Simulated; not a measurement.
# AlNi (Pm-3m): energy less the reference against strain, fitted and tested on a withheld row

The database entry behind the starting cell differs from later determinations by our own check (about 0.2 % short), so it need not match the best structure at ambient conditions.

System: AlNi (Pm-3m), 1 Al and 1 Ni in the cell. From the study “AlNi (Pm-3m): modes against biaxial strain in the (111) plane”.

Method: DFT PBEsol, scalar-relativistic, plane waves, PAW; PAW set soft_1. Settings shared by all rows: cutoff 420 eV. The runs are without spin polarisation, although the cell has an odd electron count. The PAW files were made for PBE; the program adapts parts of them to the functional of the run, but their partial waves stay those of PBE, an approximation that was not tested in this session. Only the zone centre was solved, so an instability at another wavevector cannot show here.

Stress is positive in compression; energies are extrapolated to zero smearing, and E0 is that at rest; the edges not held and the atoms are relaxed in each cell; all runs use 16×16×16 k points and Methfessel-Paxton smearing of 0.2 eV.

Results; the value marked ? is withheld:

```
strain (%)  energy less the reference (meV/atom)
        -4                                 49.08
        -3                                 26.98
        -2                                 11.70
        -1                                  2.85
         0                                  0.00
         1                                  2.74
         2                                 10.71
         3                                 23.58
         4                                     ?
```

Q: Fit the rows given and predict the energy less the reference at strain = 4 %.

**Law.** Counted from rest, the energy starts with the square of the strain, and a cubic term holds the first anharmonic part. In symbols, E = c2 x² + c3 x³, x in %, with energy less the reference in meV/atom.

**Fit.** Least squares on 7 rows gives c2 = 2.8098 and c3 = -0.063992.

```
strain (%)  computed     fit  computed − fit
        -4     49.08  49.052           0.028
        -3     26.98  27.016          -0.036
        -2     11.70  11.751          -0.051
        -1      2.85   2.874          -0.024
         1      2.74   2.746          -0.006
         2     10.71  10.727          -0.017
         3     23.58  23.560           0.020
```

The cubic term is negative, so stretching costs less than compression of the same size.

**Prediction.** At strain = 4 % the law predicts 40.861 meV/atom. The computed value is 41.02 meV/atom, 0.159 above the prediction. The row lies beyond the fitted rows, so this is an extrapolation. The miss is 5.4 times the rms residual of the fit, 0.029.

Measured cost of this study's runs, whether or not they are used above (PBEsol, AlNi, 2 atoms, cutoff 420 eV), all on 4 threads of Intel Xeon at 2.50GHz (Skylake/Cascade Lake), shared host:

| run | k-mesh | runs | wall time |
| --- | --- | --- | --- |
| cell relaxation | 14×14×14 | 1 | 6.7 s |
| cell relaxation | 16×16×16 | 9 | 6.8 to 25 s each |
| DFPT phonons | 16×16×16 | 9 | 21 to 62 s each |

[Logs are printed without paths, hosts, clocks, repeated set-up lines and the standing remarks that a program may print on its own settings, such as how far it seeks lower states.]

[Hosts, paths, dates, database ids (printed as entryN), source tags and the programs' standing remarks are cut or masked in the printed files.]
